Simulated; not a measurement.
An input for the program (CaSnO3 (R-3)):

```yaml
crystal:
  lattice:
    - [2.7435189152, 1.5839713842, 5.0955018022]
    - [-2.7435189152, 1.5839713842, 5.0955018022]
    - [0.0, -3.1679427685, 5.0955018022]
  atoms:
    - { symbol: Ca, position: [0.633, 0.633, 0.633] }
    - { symbol: Ca, position: [0.367, 0.367, 0.367] }
    - { symbol: Sn, position: [0.8447, 0.8447, 0.8447] }
    - { symbol: Sn, position: [0.1553, 0.1553, 0.1553] }
    - { symbol: O, position: [0.8, 0.04, 0.447] }
    - { symbol: O, position: [0.04, 0.447, 0.8] }
    - { symbol: O, position: [0.447, 0.8, 0.04] }
    - { symbol: O, position: [0.2, 0.96, 0.553] }
    - { symbol: O, position: [0.96, 0.553, 0.2] }
    - { symbol: O, position: [0.553, 0.2, 0.96] }
kpoints:
  mp_grid: { grid: [4, 4, 4] }
hamiltonian:
  xc: lda
  pseudopotentials: { kind: paw, source: dft }
scf:
  occupations: { method: fixed }
gw:
  n_empty_bands: 853
  ecut_chi: 200
  qp_bands: [v2, c2]
  qp_kpoints: band_edges
  screening: { model: contour_deformation }
```

```sh
dft run input.yaml --threads 3 --pin off --max-ram 64512MiB --backend cuda --events-out ev --progress --plain --runs-dir out --devices 1 --max-vram 24GiB  # rebuilt from the run's record
```

Question: Estimate wall time and host memory on 1 × NVIDIA H100 80GB HBM3 (shared by 3 runs) with 3 threads of AMD EPYC 7R13 (Zen 3), shared host.

It took 2.1 min; on shared hardware allow 64 s to 4.2 min. Peak host memory was 5.1 GiB. The sizes that set the cost: 8575 plane waves a state, 14 irreducible k points, 903 bands summed, 851 plane waves in the screening and 9 SCF cycles.

The screening grows as filled bands × empty bands × pairs of k points, times the square of the screening basis for the matrix.

[Paths, hosts, dates, memory and timing lines, banners, echoed tables and standing remarks are left out of the program output.]

[Logs are printed without paths, hosts, clocks, repeated set-up lines and the standing remarks that a program may print on its own settings, such as how far it seeks lower states.]

[Runs of the session that timed out or met a known fault of the program may be left out.]

[Cells called generated may have been cut or substituted from an entry of the Crystallography Open Database or the Materials Project.]

[Hosts, paths, dates, database ids (printed as entryN), source tags and the programs' standing remarks are cut or masked in the printed files.]
